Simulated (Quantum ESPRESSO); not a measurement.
# BaS (Fm-3m): phonons against volume

Which modes of BaS drive its thermal expansion?

Method: DFT PBE+D3(BJ), scalar-relativistic, plane waves, GBRV ultrasoft pseudopotentials, in Quantum ESPRESSO 7.5.

The experiments to compare with:

For BaS, rocksalt (bulk crystal), “High temperature equilibrium of 3D and 2D chalcogenide perovskites” (2022, arxiv:2212.01429) quotes earlier work: lattice constant a 6.387 Å [Literature value quoted for comparison; measurement temperature not given].

### 1. The starting structure

The structure is cubic, space group Fm-3m (No. 225). Conventional cell: a = 6.388 Å, b = 6.388 Å, c = 6.388 Å, α = 90.00°, β = 90.00°, γ = 90.00°. Ba has 6 S at 3.19 Å nearest. Nearest to S lie 6 Ba at 3.19 Å. Farther neighbours and most contacts between anions are not listed.

### 2. Probe on a coarse mesh

A cheap single point shows whether the cell is a metal or an insulator and how far it is from rest; that sets the k-mesh and the occupations of what follows.

File probe.in:

```
&control
   calculation = 'scf'
   prefix = 'x'
   outdir = './tmp'
   pseudo_dir = './pseudo'
   tprnfor = .true.
   tstress = .true.
   verbosity = 'high'
/
&system
   ibrav = 0
   nat = 2
   ntyp = 2
   ecutwfc = 40.0
   ecutrho = 240.0
   occupations = 'smearing'
   smearing = 'gaussian'
   degauss = 0.01
   vdw_corr = 'grimme-d3'
   dftd3_version = 4
   dftd3_threebody = .false.
/
&electrons
   conv_thr = 1.0d-07
   mixing_beta = 0.7
   electron_maxstep = 100
/
ATOMIC_SPECIES
 Ba    137.3270  Ba.upf
 S      32.0600  S.upf
CELL_PARAMETERS angstrom
     0.000000000    3.193750000    3.193750000
     3.193750000    0.000000000    3.193750000
     3.193750000    3.193750000    0.000000000
ATOMIC_POSITIONS crystal
 Ba     0.000000000   0.000000000   0.000000000
 S      0.500000000   0.500000000   0.500000000
K_POINTS automatic
 6 6 6 0 0 0
```

The run is started by

```bash
OMP_NUM_THREADS=1 mpirun -n 8 pw.x -nk 8 -in probe.in > probe.out
```

Log:

```text
Program PWSCF v.7.5

     This program is part of the open-source Quantum ESPRESSO suite
     for quantum simulation of materials; please cite
         "P. Giannozzi et al., J. Phys.:Condens. Matter 21 395502 (2009);
         "P. Giannozzi et al., J. Phys.:Condens. Matter 29 465901 (2017);
         "P. Giannozzi et al., J. Chem. Phys. 152 154105 (2020);
     in publications or presentations arising from this work. More details at

     Message from routine setup:
     using ibrav=0 with symmetry is DISCOURAGED, use correct ibrav instead

     G-vector sticks info
     --------------------
     sticks:   dense  smooth     PW     G-vecs:    dense   smooth      PW
     Sum        1201     805    253                27581    15065    2565

     Using Slab Decomposition

     bravais-lattice index     =            0
     lattice parameter (alat)  =       8.5352  a.u.
     unit-cell volume          =     439.6725 (a.u.)^3
     number of atoms/cell      =            2
     number of atomic types    =            2
     number of electrons       =        16.00
     number of Kohn-Sham states=           12
     kinetic-energy cutoff     =      40.0000  Ry
     charge density cutoff     =     240.0000  Ry
     scf convergence threshold =      1.0E-07
     mixing beta               =       0.7000
     number of iterations used =            8  plain     mixing
     Exchange-correlation=  SLA  PW   PBX  PBC
                           (   1   4   3   4   0   0   0)

     celldm(1)=   8.535221  celldm(2)=   0.000000  celldm(3)=   0.000000
     celldm(4)=   0.000000  celldm(5)=   0.000000  celldm(6)=   0.000000

     crystal axes: (cart. coord. in units of alat)
               a(1) = (   0.000000   0.707107   0.707107 )
               a(2) = (   0.707107   0.000000   0.707107 )
               a(3) = (   0.707107   0.707107   0.000000 )

     reciprocal axes: (cart. coord. in units 2 pi/alat)
               b(1) = ( -0.707107  0.707107  0.707107 )
               b(2) = (  0.707107 -0.707107  0.707107 )
               b(3) = (  0.707107  0.707107 -0.707107 )

     PseudoPot. # 1 for Ba read from file:
     ./pseudo/Ba.upf
     Pseudo is Ultrasoft + core correction, Zval = 10.0
     Using radial grid of  907 points,  7 beta functions with:
                l(1) =   0
                l(2) =   0
                l(3) =   1
                l(4) =   1
                l(5) =   2
                l(6) =   2
                l(7) =   3
     Q(r) pseudized with  6 coefficients,  rinner =    1.700   1.700   1.700
                                                       1.700   1.700   1.700
                                                       1.700

     PseudoPot. # 2 for S  read from file:
     ./pseudo/S.upf
     Pseudo is Ultrasoft + core correction, Zval =  6.0
     Using radial grid of  907 points,  6 beta functions with:
                l(1) =   0
                l(2) =   0
                l(3) =   1
                l(4) =   1
                l(5) =   2
                l(6) =   2
     Q(r) pseudized with  8 coefficients,  rinner =    1.300   1.300   1.300
                                                       1.300   1.300

     atomic species   valence    mass     pseudopotential
     Ba               10.00   137.32700     Ba( 1.00)
     S                 6.00    32.06000     S ( 1.00)

     48 Sym. Ops., with inversion, found

                                    s                        frac. trans.

      isym =  1     identity

 cryst.   s( 1) = (     1          0          0      )
                  (     0          1          0      )
                  (     0          0          1      )

 cart.    s( 1) = (  1.0000000 -0.0000000  0.0000000 )
                  ( -0.0000000  1.0000000  0.0000000 )
                  ( -0.0000000  0.0000000  1.0000000 )

      isym =  2     180 deg rotation - cart. axis [0,0,1]

 cryst.   s( 2) = (     0          1         -1      )
                  (     1          0         -1      )
                  (     0          0         -1      )

 cart.    s( 2) = ( -1.0000000  0.0000000  0.0000000 )
                  (  0.0000000 -1.0000000  0.0000000 )
                  (  0.0000000 -0.0000000  1.0000000 )

      isym =  3     180 deg rotation - cart. axis [0,1,0]

 cryst.   s( 3) = (     0         -1          1      )
                  (     0         -1          0      )
                  (     1         -1          0      )

 cart.    s( 3) = ( -1.0000000 -0.0000000 -0.0000000 )
                  (  0.0000000  1.0000000 -0.0000000 )
                  (  0.0000000  0.0000000 -1.0000000 )

      isym =  4     180 deg rotation - cart. axis [1,0,0]

 cryst.   s( 4) = (    -1          0          0      )
                  (    -1          0          1      )
                  (    -1          1          0      )

 cart.    s( 4) = (  1.0000000  0.0000000 -0.0000000 )
                  ( -0.0000000 -1.0000000 -0.0000000 )
                  ( -0.0000000 -0.0000000 -1.0000000 )

      isym =  5     180 deg rotation - cart. axis [1,1,0]

 cryst.   s( 5) = (    -1          0          1      )
[...]
cart.    s( 5) = ( -0.0000000  1.0000000 -0.0000000 )
[...]
isym =  6     180 deg rotation - cart. axis [1,-1,0]

 cryst.   s( 6) = (     0         -1          0      )
[...]
cart.    s( 6) = (  0.0000000 -1.0000000 -0.0000000 )
[...]
isym =  7      90 deg rotation - cart. axis [0,0,-1]

 cryst.   s( 7) = (     0          1          0      )
[...]
cart.    s( 7) = (  0.0000000  1.0000000  0.0000000 )
[...]
isym =  8      90 deg rotation - cart. axis [0,0,1]

 cryst.   s( 8) = (     1          0         -1      )
[...]
cart.    s( 8) = ( -0.0000000 -1.0000000  0.0000000 )
[...]
isym =  9     180 deg rotation - cart. axis [1,0,1]

 cryst.   s( 9) = (    -1          1          0      )
[...]
cart.    s( 9) = (  0.0000000  0.0000000  1.0000000 )
[...]
isym = 10     180 deg rotation - cart. axis [-1,0,1]

 cryst.   s(10) = (     0          0         -1      )
[...]
cart.    s(10) = ( -0.0000000  0.0000000 -1.0000000 )
[...]
isym = 11      90 deg rotation - cart. axis [0,1,0]

 cryst.   s(11) = (     0          0          1      )
[...]
cart.    s(11) = ( -0.0000000 -0.0000000  1.0000000 )
[...]
isym = 12      90 deg rotation - cart. axis [0,-1,0]

[...]
occupation numbers
     1.0000   1.0000   1.0000   1.0000   1.0000   1.0000   1.0000   1.0000
     0.0000   0.0000   0.0000   0.0000

          k = 0.3536 0.1179-0.1179 (  1882 PWs)   bands (ev):

   -20.0560  -5.9248  -5.2297  -5.2240  -3.6402   4.5506   5.3484   5.4697
     9.2252  11.2275  11.6140  11.7053

     occupation numbers
     1.0000   1.0000   1.0000   1.0000   1.0000   1.0000   1.0000   1.0000
     0.0000   0.0000   0.0000   0.0000

          k =-0.2357-0.4714 0.4714 (  1877 PWs)   bands (ev):

   -20.0411  -6.1549  -5.2776  -5.2250  -3.4116   4.3609   5.0064   5.0541
    10.1498  11.6506  12.4625  12.6703

     occupation numbers
     1.0000   1.0000   1.0000   1.0000   1.0000   1.0000   1.0000   1.0000
     0.0000   0.0000   0.0000   0.0000

          k =-0.1179-0.3536 0.3536 (  1878 PWs)   bands (ev):

   -20.0447  -6.1288  -5.3081  -5.1865  -3.3909   4.2870   4.9038   5.2685
    10.4815  11.3994  11.4706  12.2693

     occupation numbers
     1.0000   1.0000   1.0000   1.0000   1.0000   1.0000   1.0000   1.0000
     0.0000   0.0000   0.0000   0.0000

          k = 0.0000-0.2357 0.2357 (  1895 PWs)   bands (ev):

[...]
occupation numbers
[...]
k = 0.4714 0.0000-0.0000 (  1876 PWs)   bands (ev):

[...]
occupation numbers
[...]
k =-0.1179-0.5893 0.5893 (  1874 PWs)   bands (ev):

[...]
occupation numbers
[...]
k =-0.0000-0.4714 0.4714 (  1872 PWs)   bands (ev):

[...]
occupation numbers
[...]
k =-0.7071 0.0000 0.0000 (  1868 PWs)   bands (ev):

   -20.0312  -5.6338  -5.3395  -5.3395  -4.3450   5.4085   5.7629   5.7629
     8.0643  11.8892  11.9777  13.4673

     occupation numbers
     1.0000   1.0000   1.0000   1.0000   1.0000   1.0000   1.0000   1.0000
     0.0000   0.0000   0.0000   0.0000

          k =-0.2357-0.4714 0.7071 (  1880 PWs)   bands (ev):

   -20.0414  -5.9541  -5.3614  -5.2600  -3.6450   4.6298   5.0983   5.5241
     9.3789  11.4158  12.0903  12.2977

     occupation numbers
     1.0000   1.0000   1.0000   1.0000   1.0000   1.0000   1.0000   1.0000
     0.0000   0.0000   0.0000   0.0000

          k =-0.1179-0.3536 0.5893 (  1866 PWs)   bands (ev):

   -20.0341  -5.9472  -5.4170  -5.3203  -3.6357   4.6430   5.2253   5.2902
    10.3335  10.4411  12.5445  12.8729

     occupation numbers
     1.0000   1.0000   1.0000   1.0000   1.0000   1.0000   1.0000   1.0000
     0.0000   0.0000   0.0000   0.0000

          k =-0.7071 0.2357 0.0000 (  1864 PWs)   bands (ev):

   -20.0308  -5.6278  -5.5625  -5.4154  -3.9097   5.0197   5.4002   5.5341
     9.1164  11.3726  12.1240  12.8865

     occupation numbers
     1.0000   1.0000   1.0000   1.0000   1.0000   1.0000   1.0000   1.0000
     0.0000   0.0000   0.0000   0.0000

     the Fermi energy is     6.8921 ev

!    total energy              =     -94.72810066 Ry
     estimated scf accuracy    <       0.00000010 Ry
     smearing contrib. (-TS)   =      -0.00000000 Ry
     internal energy E=F+TS    =     -94.72810066 Ry

     The total energy is F=E-TS. E is the sum of the following terms:
     one-electron contribution =      -5.12823183 Ry
     hartree contribution      =       9.20849878 Ry
     xc contribution           =     -36.27627133 Ry
     ewald contribution        =     -62.49130841 Ry
     DFT-D3 Dispersion         =      -0.04078787 Ry

     convergence has been achieved in   7 iterations

     negative rho (up, down):  8.790E-02 0.000E+00

     Forces acting on atoms (cartesian axes, Ry/au):

     atom    1 type  1   force =     0.00000000    0.00000000   -0.00000000
     atom    2 type  2   force =     0.00000000    0.00000000   -0.00000000
     The non-local contrib.  to forces
     atom    1 type  1   force =    -0.00000000   -0.00000000    0.00000000
     atom    2 type  2   force =     0.00000000    0.00000000   -0.00000000
     The ionic contribution  to forces
     atom    1 type  1   force =     0.00000000    0.00000000    0.00000000
     atom    2 type  2   force =     0.00000000   -0.00000000    0.00000000
     The local contribution  to forces
     atom    1 type  1   force =     0.00000000    0.00000000    0.00000000
     atom    2 type  2   force =    -0.00000000   -0.00000000   -0.00000000
     The core correction contribution to forces
     atom    1 type  1   force =     0.00000000    0.00000000    0.00000000
     atom    2 type  2   force =    -0.00000000    0.00000000   -0.00000000
     The Hubbard contrib.    to forces
     atom    1 type  1   force =     0.00000000    0.00000000    0.00000000
     atom    2 type  2   force =     0.00000000    0.00000000    0.00000000
     The SCF correction term to forces
     atom    1 type  1   force =    -0.00000000    0.00000000   -0.00000000
     atom    2 type  2   force =    -0.00000000    0.00000000    0.00000000

     DFT-D3 dispersion contribution to forces:
     atom    1 type  1   force =     0.00000000    0.00000000    0.00000000
     atom    2 type  2   force =    -0.00000000   -0.00000000   -0.00000000

     Total force =     0.000000     Total SCF correction =     0.000000

     DFT-D3 dispersion Force =     0.000000

     Computing stress (Cartesian axis) and pressure

     negative rho (up, down):  8.790E-02 0.000E+00
          total   stress  (Ry/bohr**3)                   (kbar)     P=       -3.62
  -0.00002457  -0.00000000   0.00000000           -3.62       -0.00        0.00
  -0.00000000  -0.00002457   0.00000000           -0.00       -3.62        0.00
  -0.00000000   0.00000000  -0.00002457           -0.00        0.00       -3.62

     kinetic stress (kbar)   4756.77      0.00     -0.00
                                0.00   4756.77     -0.00
                               -0.00     -0.00   4756.77

     local   stress (kbar)   1483.56     -0.00     -0.00
                               -0.00   1483.56     -0.00
                               -0.00     -0.00   1483.56

     nonloc. stress (kbar)   1683.43      0.00     -0.00
                                0.00   1683.43     -0.00
                               -0.00     -0.00   1683.43

     hartree stress (kbar)   1026.99      0.00      0.00
                                0.00   1026.99      0.00
                                0.00      0.00   1026.99

     exc-cor stress (kbar)   6331.29      0.00      0.00
                                0.00   6331.29      0.00
                                0.00      0.00   6331.29

     corecor stress (kbar)  -8302.12     -0.00     -0.00
                               -0.00  -8302.12     -0.00
                               -0.00     -0.00  -8302.12

     ewald   stress (kbar)  -6969.42      0.00      0.00
                                0.00  -6969.42      0.00
                                0.00      0.00  -6969.42

     hubbard stress (kbar)      0.00      0.00      0.00
                                0.00      0.00      0.00
[...]
DFT-D   stress (kbar)    -14.11     -0.00      0.00
[...]
XDM     stress (kbar)      0.00      0.00      0.00
[...]
dft-nl  stress (kbar)      0.00      0.00      0.00
                                0.00      0.00      0.00
                                0.00      0.00      0.00

     TS-vdW  stress (kbar)      0.00      0.00      0.00
                                0.00      0.00      0.00
                                0.00      0.00      0.00

     MDB     stress (kbar)      0.00      0.00      0.00
                                0.00      0.00      0.00
                                0.00      0.00      0.00

     3D-RISM stress (kbar)      0.00      0.00      0.00
                                0.00      0.00      0.00
                                0.00      0.00      0.00

     Writing all to output data dir ./tmp/x.save/ :
     XML data file, charge density, pseudopotentials, collected wavefunctions

   JOB DONE.
```

Elapsed: 4.6 s, on 8 MPI ranks of Intel Xeon at 2.70GHz, shared host; 32 s of CPU time.

This step gave:

```yaml
volume_per_atom: 32.58 Å³
pressure: -0.3620 GPa
gap_on_the_k_mesh: 2.188 eV
```

The start is under -0.36 GPa at this level and looks like an insulator or semiconductor on this mesh.

[end of part 1 of 9]

[Logs are printed without paths, hosts, clocks, repeated set-up lines and the standing remarks that a program may print on its own settings, such as how far it seeks lower states.]

[Hosts, paths, dates, database ids (printed as entryN), source tags and the programs' standing remarks are cut or masked in the printed files.]

[A step with changed settings may run another functional than the one named; its input shows which.]

[Of the runs on displaced cells, only some may be shown.]
